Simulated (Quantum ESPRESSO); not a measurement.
**Collinear magnetic orders of CoTe with Quantum ESPRESSO**

Wanted: the moments of CoTe and the energy of each order that was tried.

Method: PBE with U = 3.5 eV on Co d (ortho-atomic projectors); plane waves with GBRV 1.5 PBE potentials, no spin-orbit coupling, in Quantum ESPRESSO 7.5.

The database entry behind the starting cell differs from later determinations by our own check (0.1 to 0.3 % short, probably kX units), so it need not match the best structure at ambient conditions.

### 1. Set-up

Symmetry: P6_3/mmc, No. 194, hexagonal system. The conventional cell has a = 3.886 Å, b = 3.886 Å, c = 5.360 Å, α = 90.00°, β = 90.00°, γ = 120.00°. Nearest to Co lie 6 Te at 2.61 Å and 2 Co at 2.68 Å. Nearest to Te lie 6 Co at 2.61 Å. Farther neighbours and most contacts between anions are not listed.

The cell comes from the Crystallography Open Database.

### 2. Run 1 (ferro ++)

The signs are those of the starting moments on the seeded atoms, the atoms that are given a moment.

Contents of pw.in:

```
&CONTROL
  calculation = 'scf'
  prefix = 'pwscf'
  outdir = './tmp'
  pseudo_dir = './pseudo'
  disk_io = 'nowf'
/
&SYSTEM
  ibrav = 0
  celldm(1) = 8
  nat = 4
  ntyp = 2
  ecutwfc = 40
  ecutrho = 280
  nbnd = 35
  occupations = 'smearing'
  smearing = 'fd'
  degauss = 0.00367493
  nspin = 2
  starting_magnetization(1) = 0.1765
  starting_magnetization(2) = 0
/
&ELECTRONS
  conv_thr = 8d-09
  electron_maxstep = 150
  mixing_beta = 0.3
/
ATOMIC_SPECIES
Co     58.9332 co_pbe_v1.2.uspp.F.UPF
Te    127.6000 te_pbe_v1.uspp.F.UPF
CELL_PARAMETERS alat
   0.9179344650370    0.0000000000000    0.0000000000000
  -0.4589672325185    0.7949545657298    0.0000000000000
   0.0000000000000    0.0000000000000    1.2661165034993
ATOMIC_POSITIONS crystal
Co      0.0000000000    0.0000000000    0.0000000000
Co      0.0000000000    0.0000000000    0.5000000000
Te      0.3333333333    0.6666666667    0.2500000000
Te      0.6666666667    0.3333333333    0.7500000000
K_POINTS automatic
8 8 4 0 0 0
HUBBARD {ortho-atomic}
U Co-3d 3.5000
```

The run is started by

```bash
$ OMP_NUM_THREADS=1 mpirun -n 4 pw.x -nk 4 -in pw.in > pw.out
```

The program printed:

```text
Program PWSCF v.7.5 starts

     Message from routine setup:
     using ibrav=0 with symmetry is DISCOURAGED, use correct ibrav instead

     K-points division:     npool     =       4
     Subspace diagonalization in iterative solution of the eigenvalue problem:

     G-vector sticks info
     --------------------
     sticks:   dense  smooth     PW     G-vecs:    dense   smooth      PW
     Sum        1039     595    187                37511    16151    2681

     Using Slab Decomposition

     bravais-lattice index     =            0
     lattice parameter (alat)  =       8.0000  a.u.
     unit-cell volume          =     473.0397 (a.u.)^3
     number of atoms/cell      =            4
     number of atomic types    =            2
     number of electrons       =        46.00
     number of Kohn-Sham states=           35
     kinetic-energy cutoff     =      40.0000  Ry
     charge density cutoff     =     280.0000  Ry
     scf convergence threshold =      8.0E-09
     mixing beta               =       0.3000
     number of iterations used =            8  plain     mixing
     Exchange-correlation= SLA  PW   PBE  PBE
                           (   1   4   3   4   0   0   0)
     Hubbard projectors: ortho-atomic
     Hubbard parameters of DFT+U (Dudarev formulation) in eV:
     U(Co-3d) =  3.5000

     Internal variables: lda_plus_u =T, lda_plus_u_kind = 0

     Internal variables: orbital_resolved =F, hub_pot_fix =F, apply_U = F

     celldm(1)=   8.000000  celldm(2)=   0.000000  celldm(3)=   0.000000
     celldm(4)=   0.000000  celldm(5)=   0.000000  celldm(6)=   0.000000

     crystal axes: (cart. coord. in units of alat)
               a(1) = (   0.917934   0.000000   0.000000 )
               a(2) = (  -0.458967   0.794955   0.000000 )
               a(3) = (   0.000000   0.000000   1.266117 )

     reciprocal axes: (cart. coord. in units 2 pi/alat)
               b(1) = (  1.089402  0.628967 -0.000000 )
               b(2) = (  0.000000  1.257934  0.000000 )
               b(3) = (  0.000000 -0.000000  0.789817 )

     PseudoPot. # 1 for Co read from file:
     co_pbe_v1.2.uspp.F.UPF
     Pseudo is Ultrasoft + core correction, Zval = 17.0
     Generated by new atomic code, or converted to UPF format
     Using radial grid of  863 points,  6 beta functions with:
                l(1) =   0
                l(2) =   0
                l(3) =   1
                l(4) =   1
                l(5) =   2
                l(6) =   2
     Q(r) pseudized with  8 coefficients,  rinner =    1.200   1.200   1.200
                                                       1.200   1.200

     PseudoPot. # 2 for Te read from file:
     te_pbe_v1.uspp.F.UPF
     Pseudo is Ultrasoft + core correction, Zval =  6.0
     Generated by new atomic code, or converted to UPF format
     Using radial grid of  891 points,  5 beta functions with:
                l(1) =   0
                l(2) =   0
                l(3) =   1
                l(4) =   1
                l(5) =   2
     Q(r) pseudized with  6 coefficients,  rinner =    1.800   1.800   1.800
                                                       1.800   1.800

     atomic species   valence    mass     pseudopotential
     Co               17.00    58.93320     Co( 1.00)
     Te                6.00   127.60000     Te( 1.00)

     Starting magnetic structure
     atomic species   magnetization
     Co              0.176
     Te              0.000

     24 Sym. Ops., with inversion, found (12 have fractional translation)

   Cartesian axes

     site n.     atom                  positions (alat units)
         1        Co     tau(   1) = (   0.0000000   0.0000000   0.0000000  )
         2        Co     tau(   2) = (   0.0000000   0.0000000   0.6330583  )
         3        Te     tau(   3) = (  -0.0000000   0.5299697   0.3165291  )
         4        Te     tau(   4) = (   0.4589672   0.2649849   0.9495874  )

     number of k points=    30  Fermi-Dirac smearing, width (Ry)=  0.0037
                       cart. coord. in units 2pi/alat
        k(    1) = (   0.0000000   0.0000000   0.0000000), wk =   0.0039062
        k(    2) = (   0.0000000   0.0000000   0.1974542), wk =   0.0078125
        k(    3) = (   0.0000000   0.0000000  -0.3949084), wk =   0.0039062
        k(    4) = (   0.0000000   0.1572417   0.0000000), wk =   0.0234375
        k(    5) = (   0.0000000   0.1572417   0.1974542), wk =   0.0468750
        [... 25 further k-points ...]

     Dense  grid:    37511 G-vectors     FFT dimensions: (  40,  40,  54)

     Smooth grid:    16151 G-vectors     FFT dimensions: (  30,  30,  48)

     Check: negative core charge=   -0.000012
     Generating pointlists ...
     new r_m :   0.2546 (alat units)  2.0371 (a.u.) for type    1
     new r_m :   0.2546 (alat units)  2.0371 (a.u.) for type    2

     Initial potential from superposition of free atoms

     starting charge      43.9996, renormalised to      46.0000

     STARTING HUBBARD OCCUPATIONS:

     =================== HUBBARD OCCUPATIONS ===================
     ------------------------ ATOM    1 ------------------------
     Tr[ns(  1)] (up, down, total) =   5.00000  2.00000  7.00000
     Atomic magnetic moment for atom   1 =   3.00000
     [... lines left out ...]
     ------------------------ ATOM    2 ------------------------
     Tr[ns(  2)] (up, down, total) =   5.00000  2.00000  7.00000
     Atomic magnetic moment for atom   2 =   3.00000
     [... lines left out ...]
     Number of occupied Hubbard levels =   14.0000

     Atomic wfc used for Hubbard projectors are orthogonalized

     Starting wfcs are   34 randomized atomic wfcs +    1 random wfcs

     Self-consistent Calculation

     iteration #  1     ecut=    40.00 Ry     beta= 0.30
     Davidson diagonalization with overlap
     ethr =  1.00E-02,  avg # of iterations =  5.6

     =================== HUBBARD OCCUPATIONS ===================
     ------------------------ ATOM    1 ------------------------
     Tr[ns(  1)] (up, down, total) =   4.07343  0.91896  4.99239
     Atomic magnetic moment for atom   1 =   3.15447
     [... lines left out ...]
     ------------------------ ATOM    2 ------------------------
     Tr[ns(  2)] (up, down, total) =   4.07343  0.91896  4.99239
     Atomic magnetic moment for atom   2 =   3.15447
     [... lines left out ...]
     Number of occupied Hubbard levels =    9.9848

     total energy              =    -643.48964445 Ry
     estimated scf accuracy    <      18.17650940 Ry

     total magnetization       =     6.15 Bohr mag/cell
     absolute magnetization    =     6.46 Bohr mag/cell

     iteration #  2     ecut=    40.00 Ry     beta= 0.30
     Davidson diagonalization with overlap
     ethr =  1.00E-02,  avg # of iterations =  3.1

     total energy              =    -647.88510261 Ry
     estimated scf accuracy    <      19.64576715 Ry

     total magnetization       =     0.27 Bohr mag/cell
     absolute magnetization    =     0.49 Bohr mag/cell

     iteration #  3     ecut=    40.00 Ry     beta= 0.30
     Davidson diagonalization with overlap
     ethr =  1.00E-02,  avg # of iterations =  2.0

     total energy              =    -649.50475831 Ry
     estimated scf accuracy    <       0.36918816 Ry

     total magnetization       =     3.38 Bohr mag/cell
     absolute magnetization    =     3.78 Bohr mag/cell

     [... further iterations left out ...]

     iteration # 15     ecut=    40.00 Ry     beta= 0.30
     Davidson diagonalization with overlap
     ethr =  1.64E-08,  avg # of iterations =  1.5

     total energy              =    -649.67589346 Ry
     estimated scf accuracy    <       0.00000040 Ry

     total magnetization       =     2.38 Bohr mag/cell
     absolute magnetization    =     3.39 Bohr mag/cell

     iteration # 16     ecut=    40.00 Ry     beta= 0.30
     Davidson diagonalization with overlap
     ethr =  8.59E-10,  avg # of iterations =  2.0

     total energy              =    -649.67589429 Ry
     estimated scf accuracy    <       0.00000008 Ry

     total magnetization       =     2.38 Bohr mag/cell
     absolute magnetization    =     3.39 Bohr mag/cell

     iteration # 17     ecut=    40.00 Ry     beta= 0.30
     Davidson diagonalization with overlap
     ethr =  1.77E-10,  avg # of iterations =  2.0

     total energy              =    -649.67589433 Ry
     estimated scf accuracy    <       0.00000012 Ry

     total magnetization       =     2.38 Bohr mag/cell
     absolute magnetization    =     3.39 Bohr mag/cell

     iteration # 18     ecut=    40.00 Ry     beta= 0.30
     Davidson diagonalization with overlap
     ethr =  1.77E-10,  avg # of iterations =  1.6

     Magnetic moment per site  (integrated on atomic sphere of radius R)
     atom   1 (R=0.255)  charge= 15.9177  magn=  1.4314
     atom   2 (R=0.255)  charge= 15.9177  magn=  1.4314
     atom   3 (R=0.255)  charge=  2.9575  magn= -0.1351
     atom   4 (R=0.255)  charge=  2.9575  magn= -0.1351

     End of self-consistent calculation

     =================== HUBBARD OCCUPATIONS ===================
     ------------------------ ATOM    1 ------------------------
     Tr[ns(  1)] (up, down, total) =   4.66917  3.21979  7.88895
     Atomic magnetic moment for atom   1 =   1.44938
     [... lines left out ...]
     ------------------------ ATOM    2 ------------------------
     Tr[ns(  2)] (up, down, total) =   4.66917  3.21979  7.88895
     Atomic magnetic moment for atom   2 =   1.44938
     [... lines left out ...]
     Number of occupied Hubbard levels =   15.7779

     [... lines left out ...]
     the Fermi energy is    12.8324 ev

!    total energy              =    -649.67589441 Ry
     estimated scf accuracy    <          4.9E-09 Ry
     smearing contrib. (-TS)   =      -0.00110532 Ry
     internal energy E=F+TS    =    -649.67478909 Ry

     The total energy is F=E-TS. E is the sum of the following terms:
     one-electron contribution =    -479.10699192 Ry
     hartree contribution      =     264.02720193 Ry
     xc contribution           =     -94.85310715 Ry
     ewald contribution        =    -339.94943233 Ry
     Hubbard energy            =       0.20754038 Ry

     total magnetization       =     2.38 Bohr mag/cell
     absolute magnetization    =     3.39 Bohr mag/cell

     convergence has been achieved in  18 iterations

=------------------------------------------------------------------------------=
   JOB DONE.
=------------------------------------------------------------------------------=
```

It took 38 s on 4 MPI ranks of Intel Xeon Platinum 8559C (Emerald Rapids), shared host; peak memory 0.51 GiB; 2.5 min of CPU time.

Spin moment in the atom's sphere by atom:

| atom | spin moment in the atom's sphere (μB) |
| --- | --- |
| Co1 | 1.43 |
| Co2 | 1.43 |
| Te3 | -0.14 |
| Te4 | -0.14 |

Numbers from this step:

* smearing term TS: 0.01504 eV
* magnetization: 2.381 μB
* absolute magnetization: 3.388 μB
* final state: ferromagnetic

(Continued in part 2 of 3.)

[Logs and program files are shortened in this print: banners, set-up blocks, solver, clock and traceback lines can be left out without a mark of their own.]

[Logs are printed without paths, hosts, clocks, repeated set-up lines and the standing remarks that a program may print on its own settings, such as how far it seeks lower states.]

[Hosts, paths, dates, database ids (printed as entryN), source tags and the programs' standing remarks are cut or masked in the printed files.]

[Where a cell is said to come from a database of computed structures, the database is the Materials Project.]
